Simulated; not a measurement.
## The substitutional impurity P_Br in KBr (Fm-3m) at charge −2

Aim: the structure, spin and electronic states of P_Br in KBr (Fm-3m) with charge −2. The model is a cell of 64 host atoms with 1 Br taken out and 1 P put in.

Calculated with an electronic-structure code; plane-wave PAW DFT, PBE; relaxation and single points of a defect supercell at fixed charge in a uniform background.

## (1) The starting structure

The cell holds 64 atoms: 32 K, 31 Br and 1 P. Cell: a = 13.402 Å, b = 13.402 Å, c = 13.402 Å, α = 90.0°, β = 90.0°, γ = 90.0°. It derives from KBr (space group Fm-3m). Nearest the centre at fractional (0.250, 0.500, 0.500): P31 at 0.00 Å, K28 at 3.35 Å, K27 at 3.35 Å, K12 at 3.35 Å, K19 at 3.35 Å, K25 at 3.35 Å, K57 at 3.35 Å, Br24 at 4.74 Å. The cell carries charge −2.

Structure file:

```xyz
64
Lattice="13.4017 0.0000 0.0000 0.0000 13.4017 0.0000 0.0000 0.0000 13.4017" Properties=species:S:1:pos:R:3 pbc="T T T"
K     0.0000    0.0000    0.0000
K     0.0000    3.3504    3.3504
K     3.3504    0.0000    3.3504
K     3.3504    3.3504    0.0000
Br    0.0000    0.0000    3.3504
Br    0.0000    3.3504    0.0000
Br    3.3504    0.0000    0.0000
Br    3.3504    3.3504    3.3504
K     0.0000    0.0000    6.7009
K     0.0000    3.3504   10.0513
K     3.3504    0.0000   10.0513
K     3.3504    3.3504    6.7009
Br    0.0000    0.0000   10.0513
Br    0.0000    3.3504    6.7009
Br    3.3504    0.0000    6.7009
Br    3.3504    3.3504   10.0513
K     0.0000    6.7009    0.0000
K     0.0000   10.0513    3.3504
K     3.3504    6.7009    3.3504
K     3.3504   10.0513    0.0000
Br    0.0000    6.7009    3.3504
Br    0.0000   10.0513    0.0000
Br    3.3504    6.7009    0.0000
Br    3.3504   10.0513    3.3504
K     0.0000    6.7009    6.7009
K     0.0000   10.0513   10.0513
K     3.3504    6.7009   10.0513
K     3.3504   10.0513    6.7009
Br    0.0000    6.7009   10.0513
Br    0.0000   10.0513    6.7009
P     3.3504    6.7009    6.7009
Br    3.3504   10.0513   10.0513
K     6.7009    0.0000    0.0000
K     6.7009    3.3504    3.3504
K    10.0513    0.0000    3.3504
K    10.0513    3.3504    0.0000
Br    6.7009    0.0000    3.3504
Br    6.7009    3.3504    0.0000
Br   10.0513    0.0000    0.0000
Br   10.0513    3.3504    3.3504
K     6.7009    0.0000    6.7009
K     6.7009    3.3504   10.0513
K    10.0513    0.0000   10.0513
K    10.0513    3.3504    6.7009
Br    6.7009    0.0000   10.0513
Br    6.7009    3.3504    6.7009
Br   10.0513    0.0000    6.7009
Br   10.0513    3.3504   10.0513
K     6.7009    6.7009    0.0000
K     6.7009   10.0513    3.3504
K    10.0513    6.7009    3.3504
K    10.0513   10.0513    0.0000
Br    6.7009    6.7009    3.3504
Br    6.7009   10.0513    0.0000
Br   10.0513    6.7009    0.0000
Br   10.0513   10.0513    3.3504
K     6.7009    6.7009    6.7009
K     6.7009   10.0513   10.0513
K    10.0513    6.7009   10.0513
K    10.0513   10.0513    6.7009
Br    6.7009    6.7009   10.0513
Br    6.7009   10.0513    6.7009
Br   10.0513    6.7009    6.7009
Br   10.0513   10.0513   10.0513
```

The host's dielectric constants go in as inputs: 2.50 for the electrons alone, 5.66 with the ions, from a response run on this crystal (DFPT, PBE) at that run's own cell.

The cell's shortest repeat is 13.4 Å.

## (2) Relaxation, PBE

Each atom starts 0.03 Å or so off its site in a random direction: a symmetric start keeps its symmetry, and would miss off-centre moves and Jahn–Teller distortions. Forces are taken at the zone centre alone. The cell holds 2 electrons more than the neutral one, with a uniform background that keeps it neutral on the whole.

Contents of qm2.relax_smeared/input.yaml:

```yaml
crystal:
  lattice:
    - [6.70085131, 0.0, 0.0]
    - [0.0, 6.70085131, 0.0]
    - [0.0, 0.0, 6.70085131]
  atoms:
    - { symbol: K, position: [0.0, 0.0, 0.0] }
    - { symbol: K, position: [0.0, 0.5, 0.5] }
    - { symbol: K, position: [0.5, 0.0, 0.5] }
    - { symbol: K, position: [0.5, 0.5, 0.0] }
    - { symbol: Br, position: [0.0, 0.0, 0.5] }
    - { symbol: Br, position: [0.0, 0.5, 0.0] }
    - { symbol: Br, position: [0.5, 0.0, 0.0] }
    - { symbol: Br, position: [0.5, 0.5, 0.5] }
  supercell: [2, 2, 2]
  defects: [{ substitution: { at: 30, symbol: P } }]
total_charge: -2
basis:
  ecutwfc: 420
  xc_grid: 2
hamiltonian:
  xc: pbe
  pseudopotentials: { kind: paw, paw: { folder: soft_1 } }
kpoints:
  mp_grid: { grid: [1, 1, 1] }
scf:
  occupations: { method: fermi_dirac, width: 0.01 }
  max_iter: 100
output:
  forces: true
  charged_corrections: { epsilon: 2.5, static_epsilon: 5.66 }
relax:
  f_tol: 0.008
  max_steps: 80
  random_displacement: { amplitude: 0.03, seed: 5 }
checkpoint:
  write: "../qm2.relax_smeared.run"
  compress: false
  write_wavefunctions: true
  write_every: 100000
```

Started as:

```console
dft run input.yaml --threads 4 --pin off --max-ram 7536MiB --backend cpu --events-out ev --progress --plain --runs-dir out
```

Numbers of over 12 decimals in the logs are rounded to 6 here.

The program printed:

```text
[... repeated set-up lines and file paths are left out, and long positions are rounded to six places ...]
Engine: dft, aarch64-unknown-linux-gnu
Pseudopotentials: kind: paw
Pseudopotential: K, paw, valence charge 9, recommended cutoff 420 eV (normal), soft_1/K.paw
Pseudopotential: Br, paw, valence charge 7, recommended cutoff 420 eV (normal), soft_1/Br.paw
Pseudopotential: P, paw, valence charge 5, recommended cutoff 420 eV (normal), soft_1/P.paw
Functional definition: PBE
  parameter kappa = 0.804
  parameter beta = 0.066725
  exchange = pbe_x(kappa = kappa, mu = beta*pi^2/3)
  correlation = pbe_c(beta = beta)
Crystal: 64 atoms, lattice volume = 2407.021 Å³
Basis set: ecut = 420 eV, 47089 PW (Γ), exchange–correlation on 180×180×180 points (8 copies of the dense FFT grid, shifted against one another)
Bands: 320, of which v1, the nominal top of the filled ones, is band 256 counted from 1 (255 counted from 0)
Symmetry: 1 space group operations
k-points: 1
Non-local potential: K, projectors of the file, l = 0: 3, l = 1: 2, l = 2: 2
Non-local potential: Br, projectors of the file, l = 0: 2, l = 1: 2, l = 2: 2
Non-local potential: P, projectors of the file, l = 0: 2, l = 1: 2, l = 2: 1
PAW form: soft (Blöchl's): semilocal exchange-correlation on the pseudo side does not see the compensation charge
PAW one-centre angular grid: K, 110 points (default); XC on 64 Gauss nodes
PAW one-centre angular grid: Br, 110 points (default); XC on 64 Gauss nodes
PAW one-centre angular grid: P, 110 points (default); XC on 64 Gauss nodes
Initial density: superposition of atomic densities (chi_scale 0.1, normalization cell, long waves kept (reshape's long-wave potential 0.22 eV rms))
Initial wavefunctions: pseudopotential atomic-orbital guess
Functional: x = pbe(κ = 0.804, μ = 0.219515), c = pbe(β = 0.066725)
SCF iter   1: F=—  HF=-136370.368109 eV  |F-HF|=—  |Δ(HF+E_count)|=         —  Δρ=3.49e-2  dr2=7.10e1  ethr=3.10e-3  ⟨swp⟩=8.0  Hψ=1444  notcnv=0  defer=18
preconditioner: auto → Resta (q_TF=auto, 2.108 Å⁻¹)  ε∞=2.4  [insulator: Δε(μ)=3.025 eV  Ē_g=13.678 eV  σ=0.010 eV  W_gap=1.00  n_scr=388 (ndim 8)  ℏωp=16.0 eV  f_vac=0.000  D(μ)=0.00/eV (n_scr^D=0)  ε∞_Penn≈2.4]
SCF iter   2: F=—  HF=-136345.417939 eV  |F-HF|=—  |Δ(HF+E_count)|=    2.50e1  Δρ=1.11e-2  dr2=7.94e0  ethr=3.10e-3  ⟨swp⟩=3.0  Hψ=639  notcnv=0  defer=58
SCF iter   3: F=—  HF=-136343.736688 eV  |F-HF|=—  |Δ(HF+E_count)|=    1.68e0  Δρ=8.34e-3  dr2=1.02e1  ethr=1.55e-3  ⟨swp⟩=4.0  Hψ=960  notcnv=0  defer=54
SCF iter   4: F=—  HF=-136345.354782 eV  |F-HF|=—  |Δ(HF+E_count)|=    1.62e0  Δρ=9.08e-3  dr2=9.93e0  ethr=1.55e-3  ⟨swp⟩=3.0  Hψ=488  notcnv=0  defer=54
SCF iter   5: F=—  HF=-136344.132197 eV  |F-HF|=—  |Δ(HF+E_count)|=    1.22e0  Δρ=5.49e-3  dr2=5.55e0  ethr=1.55e-3  ⟨swp⟩=2.0  Hψ=465  notcnv=0  defer=54
SCF iter   6: F=—  HF=-136343.379375 eV  |F-HF|=—  |Δ(HF+E_count)|=   7.53e-1  Δρ=3.56e-3  dr2=2.84e0  ethr=1.08e-3  ⟨swp⟩=2.0  Hψ=377  notcnv=0  defer=58
SCF iter   7: F=—  HF=-136342.974763 eV  |F-HF|=—  |Δ(HF+E_count)|=   4.05e-1  Δρ=2.33e-3  dr2=1.36e0  ethr=5.56e-4  ⟨swp⟩=2.0  Hψ=369  notcnv=0  defer=58
SCF iter   8: F=—  HF=-136343.612648 eV  |F-HF|=—  |Δ(HF+E_count)|=   6.38e-1  Δρ=5.98e-3  dr2=8.58e0  ethr=2.66e-4  ⟨swp⟩=4.0  Hψ=393  notcnv=0  defer=54  recentre
SCF iter   9: F=—  HF=-136343.525424 eV  |F-HF|=—  |Δ(HF+E_count)|=   8.72e-2  Δρ=5.88e-3  dr2=8.27e0  ethr=2.66e-4  ⟨swp⟩=1.0  Hψ=368  notcnv=0  defer=54
SCF iter  10: F=—  HF=-136342.932182 eV  |F-HF|=—  |Δ(HF+E_count)|=   5.93e-1  Δρ=2.12e-3  dr2=1.10e0  ethr=2.66e-4  ⟨swp⟩=3.0  Hψ=380  notcnv=0  defer=54
SCF iter  11: F=—  HF=-136342.934782 eV  |F-HF|=—  |Δ(HF+E_count)|=   2.60e-3  Δρ=5.28e-3  dr2=5.56e0  ethr=2.16e-4  ⟨swp⟩=1.0  Hψ=368  notcnv=0  defer=54  recentre
SCF iter  12: F=—  HF=-136342.953731 eV  |F-HF|=—  |Δ(HF+E_count)|=   1.89e-2  Δρ=5.43e-3  dr2=6.04e0  ethr=2.16e-4  ⟨swp⟩=1.0  Hψ=266  notcnv=0  defer=54
SCF iter  13: F=—  HF=-136342.895719 eV  |F-HF|=—  |Δ(HF+E_count)|=   5.80e-2  Δρ=1.44e-3  dr2=4.40e-1  ethr=2.16e-4  ⟨swp⟩=2.0  Hψ=267  notcnv=0  defer=54
SCF iter  14: F=—  HF=-136343.012880 eV  |F-HF|=—  |Δ(HF+E_count)|=   1.17e-1  Δρ=5.38e-3  dr2=6.36e0  ethr=8.59e-5  ⟨swp⟩=1.0  Hψ=368  notcnv=0  defer=54  recentre
SCF iter  15: F=—  HF=-136342.985554 eV  |F-HF|=—  |Δ(HF+E_count)|=   2.73e-2  Δρ=5.24e-3  dr2=6.23e0  ethr=8.59e-5  ⟨swp⟩=1.0  Hψ=266  notcnv=0  defer=54
SCF iter  16: F=—  HF=-136342.919308 eV  |F-HF|=—  |Δ(HF+E_count)|=   6.62e-2  Δρ=4.91e-3  dr2=4.57e0  ethr=8.59e-5  ⟨swp⟩=1.0  Hψ=266  notcnv=0  defer=54
SCF iter  17: F=—  HF=-136342.911104 eV  |F-HF|=—  |Δ(HF+E_count)|=   8.20e-3  Δρ=4.42e-3  dr2=3.75e0  ethr=8.59e-5  ⟨swp⟩=1.0  Hψ=266  notcnv=0  defer=54
SCF iter  18: F=—  HF=-136342.888897 eV  |F-HF|=—  |Δ(HF+E_count)|=   2.22e-2  Δρ=1.62e-3  dr2=3.11e-1  ethr=8.59e-5  ⟨swp⟩=1.0  Hψ=266  notcnv=0  defer=54
SCF iter  19: F=—  HF=-136342.888868 eV  |F-HF|=—  |Δ(HF+E_count)|=   2.92e-5  Δρ=1.66e-3  dr2=3.76e-1  ethr=6.08e-5  ⟨swp⟩=1.0  Hψ=266  notcnv=0  defer=54
SCF iter  20: F=—  HF=-136342.892990 eV  |F-HF|=—  |Δ(HF+E_count)|=   4.12e-3  Δρ=2.41e-3  dr2=1.42e0  ethr=6.08e-5  ⟨swp⟩=1.0  Hψ=266  notcnv=0  defer=54  recentre
SCF iter  21: F=—  HF=-136342.886549 eV  |F-HF|=—  |Δ(HF+E_count)|=   6.44e-3  Δρ=7.55e-4  dr2=4.67e-2  ethr=6.08e-5  ⟨swp⟩=1.0  Hψ=368  notcnv=0  defer=54
SCF iter  22: F=—  HF=-136342.885145 eV  |F-HF|=—  |Δ(HF+E_count)|=   1.40e-3  Δρ=4.71e-4  dr2=1.16e-2  ethr=9.13e-6  ⟨swp⟩=1.0  Hψ=266  notcnv=0  defer=54
SCF iter  23: F=—  HF=-136342.885069 eV  |F-HF|=—  |Δ(HF+E_count)|=   7.57e-5  Δρ=4.00e-4  dr2=3.55e-2  ethr=2.26e-6  ⟨swp⟩=1.0  Hψ=266  notcnv=0  defer=54  recentre
SCF iter  24: F=—  HF=-136342.884863 eV  |F-HF|=—  |Δ(HF+E_count)|=   2.07e-4  Δρ=1.84e-4  dr2=1.32e-3  ethr=2.26e-6  ⟨swp⟩=1.0  Hψ=266  notcnv=0  defer=54
SCF iter  25: F=—  HF=-136342.884780 eV  |F-HF|=—  |Δ(HF+E_count)|=   8.30e-5  Δρ=8.56e-5  dr2=6.16e-4  ethr=2.58e-7  ⟨swp⟩=1.0  Hψ=266  notcnv=0  defer=54
SCF iter  26: F=—  HF=-136342.884775 eV  |F-HF|=—  |Δ(HF+E_count)|=   4.97e-6  Δρ=5.90e-5  dr2=2.64e-4  ethr=1.20e-7  ⟨swp⟩=2.0  Hψ=361  notcnv=0  defer=54
SCF iter  27: F=—  HF=-136342.884770 eV  |F-HF|=—  |Δ(HF+E_count)|=   4.44e-6  Δρ=2.47e-5  dr2=1.89e-5  ethr=5.16e-8  ⟨swp⟩=1.0  Hψ=266  notcnv=0  defer=54
SCF iter  28: F=—  HF=-136342.884771 eV  |F-HF|=—  |Δ(HF+E_count)|=   4.09e-7  Δρ=2.24e-5  dr2=6.90e-5  ethr=3.69e-9  ⟨swp⟩=2.0  Hψ=363  notcnv=0  defer=54
SCF iter  29: F=—  HF=-136342.884770 eV  |F-HF|=—  |Δ(HF+E_count)|=   5.29e-7  Δρ=1.24e-5  dr2=1.10e-5  ethr=3.69e-9  ⟨swp⟩=2.0  Hψ=363  notcnv=0  defer=54
SCF iter  30: F=—  HF=-136342.884770 eV  |F-HF|=—  |Δ(HF+E_count)|=   1.89e-7  Δρ=4.20e-6  dr2=1.85e-6  ethr=2.15e-9  ⟨swp⟩=1.0  Hψ=266  notcnv=0  defer=54
SCF iter  31: F=-136342.884770 eV  HF=-136342.884770 eV  |F-HF|=5.03e-8  |Δ(HF+E_count)|=   2.08e-8  Δρ=1.13e-6  dr2=9.05e-8  ethr=3.13e-10  ⟨swp⟩=3.0  Hψ=645  notcnv=0
SCF 1 converged in 31 iterations: F = -136342.884770 eV  dr2 = 9.05e-8
  greatest PAW one-centre occupation: 0.988 electrons in one spin orbital (limit 2), on the K atom at site 56 (counted from 0), in its partial waves of l = 0
relax step   1: F+E_penalty+E_count = -136342.88476989 eV  Δ(F+E_penalty+E_count) = +0.000e0 eV  max|allowed force component| = 5.472e-1 eV/Å  Δτ_max = 0.0000 Å  (31 SCF iters, dr2 threshold 1.60e-6 eV, accepted)
[... the SCF cycles and remarks between the steps are left out from here to the last step ...]
relax step   2: F+E_penalty+E_count = -136343.59424955 eV  Δ(F+E_penalty+E_count) = -7.095e-1 eV  max|allowed force component| = 2.918e-1 eV/Å  Δτ_max = 0.1705 Å  (15 SCF iters, dr2 threshold 1.87e-5 eV, accepted)
relax step   3: F+E_penalty+E_count = -136343.72449655 eV  Δ(F+E_penalty+E_count) = -1.302e-1 eV  max|allowed force component| = 1.291e-1 eV/Å  Δτ_max = 0.1536 Å  (6 SCF iters, dr2 threshold 5.32e-6 eV, accepted)
relax step   4: F+E_penalty+E_count = -136343.80682175 eV  Δ(F+E_penalty+E_count) = -8.233e-2 eV  max|allowed force component| = 3.800e-2 eV/Å  Δτ_max = 0.0688 Å  (6 SCF iters, dr2 threshold 3.27e-6 eV, accepted)
relax step   5: F+E_penalty+E_count = -136343.80861569 eV  Δ(F+E_penalty+E_count) = -1.794e-3 eV  max|allowed force component| = 1.093e-2 eV/Å  Δτ_max = 0.0228 Å  (6 SCF iters, dr2 threshold 1.25e-7 eV, accepted)
SCF iter   1: F=—  HF=-136343.808747 eV  |F-HF|=—  |Δ(HF+E_count)|=         —  Δρ=9.21e-5  dr2=4.22e-4  ethr=1.14e-6  ⟨swp⟩=5.0  Hψ=642  notcnv=0  defer=54
SCF iter   2: F=—  HF=-136343.808627 eV  |F-HF|=—  |Δ(HF+E_count)|=   1.20e-4  Δρ=3.27e-5  dr2=3.19e-5  ethr=8.25e-8  ⟨swp⟩=2.0  Hψ=483  notcnv=0  defer=54
SCF iter   3: F=—  HF=-136343.808799 eV  |F-HF|=—  |Δ(HF+E_count)|=   1.72e-4  Δρ=1.47e-5  dr2=5.80e-6  ethr=6.22e-9  ⟨swp⟩=2.0  Hψ=522  notcnv=0  defer=54
SCF iter   4: F=—  HF=-136343.808799 eV  |F-HF|=—  |Δ(HF+E_count)|=   1.17e-7  Δρ=4.36e-6  dr2=4.78e-7  ethr=1.13e-9  ⟨swp⟩=3.0  Hψ=439  notcnv=0  defer=54
SCF iter   5: F=-136343.808799 eV  HF=-136343.808799 eV  |F-HF|=1.46e-8  |Δ(HF+E_count)|=   1.64e-7  Δρ=8.21e-7  dr2=2.76e-8  ethr=1.25e-11  ⟨swp⟩=5.0  Hψ=1062  notcnv=0
SCF 6 converged in 5 iterations: F = -136343.808799 eV  dr2 = 2.76e-8
relax step   6: F+E_penalty+E_count = -136343.80879938 eV  Δ(F+E_penalty+E_count) = -1.837e-4 eV  max|allowed force component| = 1.029e-3 eV/Å  Δτ_max = 0.0044 Å  (5 SCF iters, accepted)
NSCF: frozen V_eff on 1 k-points
the search or the solves at the SCF's close seem to have found levels that the self-consistency loop had missed (the run counts 1). By its estimate they hold under 1e-12 electrons; where the run keeps them, the occupations were computed again with them
SCF converged after 5 iterations
Free energy (F): -136343.808799 eV
Harris-Foulkes:  -136343.808799 eV  (|F-HF|=1.46e-8)
Internal energy: -136343.808798 eV  (E = F + TS)
E sigma→0 (E₀):  -136343.808799 eV
Entropy (-TS):   -0.000001 eV (-0.000 meV/atom)
Fermi energy:    4.880508 eV
--- Per-component energies (eV) ---
  E_band       = -4419.476640
  E_kinetic    = 12338.700879
  E_local      = -26747.325129  (includes V_loc(G=0)·N_el)
  E_nonlocal   = 2030.779599
  E_hartree    = 8919.136268
  E_xc         = -10548.895673
  E_vxc        = -8776.047453  (∫ρ·V_xc dr)
  E_paw        = -97305.680622  (= ΣΔE_a)
  E_vpaw       = -1103.856979  (= ΣTr[D̂ρ^β])
  E_aug_tail   = -0.000188  (compensation charges beyond the density's cutoff)
  E_ewald      = -25030.523931
  E_smearing   = -0.000001  (= −TS)
  E_closure    = -0.000000  (closes the sum)
  E_deformation_potential = -17.911840  (in the stress; not in F)
  Σ components = -136343.808799   (vs F -136343.808799, Δ=0.00e0)
--- Forces (eV/Å), atoms counted from 1 ---
  atom   1  K      0.00021019    -0.00007961     0.00003081
  atom   2  K     -0.00001378    -0.00006909     0.00014431
  [... 9 atoms left out ...]
  atom  12  K     -0.00001743    -0.00082900     0.00014175
  [... 1 atom left out ...]
  atom  14  Br     0.00018501     0.00020835     0.00014561
  [... 4 atoms left out ...]
  atom  19  K      0.00001909    -0.00007254    -0.00102628
  [... 4 atoms left out ...]
  atom  24  Br    -0.00007693    -0.00005403     0.00016879
  atom  25  K     -0.00092630     0.00006402     0.00006817
  [... 1 atom left out ...]
  atom  27  K     -0.00005862     0.00000591     0.00102866
  atom  28  K      0.00003205     0.00097247    -0.00012522
  [... 1 atom left out ...]
  atom  30  Br     0.00008522    -0.00010765    -0.00001217
  atom  31  P     -0.00008206     0.00025882     0.00019094
  [... 25 atoms left out ...]
  atom  57  K      0.00100053    -0.00007721    -0.00004877
  [... 7 atoms left out ...]
  max |Σ_I F_I| component: 2.26e-5 eV/Å
--- Charged-cell corrections in eV (Makov–Payne, q = -2.000 e, ε = 5.660) ---
  F (periodic)     = -136343.808799  (uncorrected; the corrections below are reported, never added to it)
  E_corr1          = +1.077235  (monopole, q²α_M/2εL)
  F Makov-Payne    = -136342.731565  (F + E_corr1; no measured alignment; for a localised charge, not one spread in a band: unchecked)
  no potential alignment in this run, which stands beside a crystal: run the host's input off dft write-host-input, and read the two finished runs by dft place-levels (neither reads a slab, a wire or a sheet, whose cell leaves a vacuum)
--- Band table (eV) ---
  k-point 0: bands = ["-27.3819", "-27.3806", "-27.3806", "-27.3805", [... 312 left out ...] "8.3576", "8.3576", "8.7374", "8.7513"]
--- Relaxed structure (6 steps of the walk, 6 accepted, 0 SCFs on fresh bases) ---
  F+E_penalty+E_count = -136343.80879938 eV   max|allowed force component| = 1.029e-3 eV/Å
  atoms:
    - { symbol: K, position: [0.001583, 4.407247870257253e-5, -0.000232] }
    - { symbol: K, position: [0.003639, 0.253582, 0.253292] }
    [... 9 atoms left out ...]
    - { symbol: K, position: [0.250078, 0.270517, 0.499721] }
    [... 1 atom left out ...]
    - { symbol: Br, position: [-0.008362, 0.241564, 0.499730] }
    [... 4 atoms left out ...]
    - { symbol: K, position: [0.250083, 0.500009, 0.270284] }
    [... 4 atoms left out ...]
    - { symbol: Br, position: [0.250085, 0.758429, 0.241335] }
    - { symbol: K, position: [0.020622, 0.499993, 0.499748] }
    [... 1 atom left out ...]
    - { symbol: K, position: [0.250085, 0.499996, 0.729196] }
    - { symbol: K, position: [0.250076, 0.729438, 0.499777] }
    [... 1 atom left out ...]
    - { symbol: Br, position: [-0.008346, 0.758428, 0.499784] }
    - { symbol: P, position: [0.250081, 0.499972, 0.499735] }
    [... 25 atoms left out ...]
    - { symbol: K, position: [0.479537, 0.500012, 0.499778] }
    [... 7 atoms left out ...]
```

Run time: 1.7 min. Hardware: 4 threads of Arm Neoverse V2, shared host; peak memory 2.4 GiB; 6.4 min of CPU time.

The steps of the relaxation:

```tsv
step	energy less that of the first step (eV)	largest force component (eV/Å)
1	0.0000	0.5472
2	-0.7095	0.2918
3	-0.8397	0.1291
4	-0.9221	0.0380
5	-0.9238	0.0109
6	-0.9240	0.0010
```

The atoms that moved most (Å, from the sites as typed, ahead of the random displacement, the mean shift of all atoms taken out):

```tsv
atom	dx	dy	dz	length
K28	0.000	-0.276	0.000	0.276
K27	0.000	0.000	-0.276	0.276
K57	-0.275	0.000	0.000	0.275
K25	0.275	0.000	0.000	0.275
K19	0.000	0.000	0.275	0.275
K12	0.000	0.275	-0.001	0.275
Br8	0.000	-0.113	-0.114	0.161
Br14	-0.113	-0.113	-0.001	0.160
```

The largest force component ends at 0.0010 eV/Å, within the tolerance of 0.008 eV/Å. The energy fell by 0.92 eV, counted from the randomly displaced start.

Neighbours of P31 at the end:

```tsv
atom	distance (Å)
K19	3.075
K12	3.075
K57	3.075
K25	3.075
K27	3.075
K28	3.075
Br46	4.898
Br53	4.898
Br16	4.898
Br21	4.898
Br14	4.898
Br8	4.898
Br24	4.898
Br29	4.898
Br30	4.898
Br62	4.898
```

[end of part 1 of 2]

[Logs are printed without paths, hosts, clocks, repeated set-up lines and the standing remarks that a program may print on its own settings, such as how far it seeks lower states.]

[Hosts, paths, dates, database ids (printed as entryN), source tags and the programs' standing remarks are cut or masked in the printed files.]

[A defect's name tells the site on which it was built; relaxed atoms can leave that site.]

[For some hosts the program warned that the k-mesh of the response run may be too coarse for force constants and the static dielectric constant; such warnings are not shown here.]
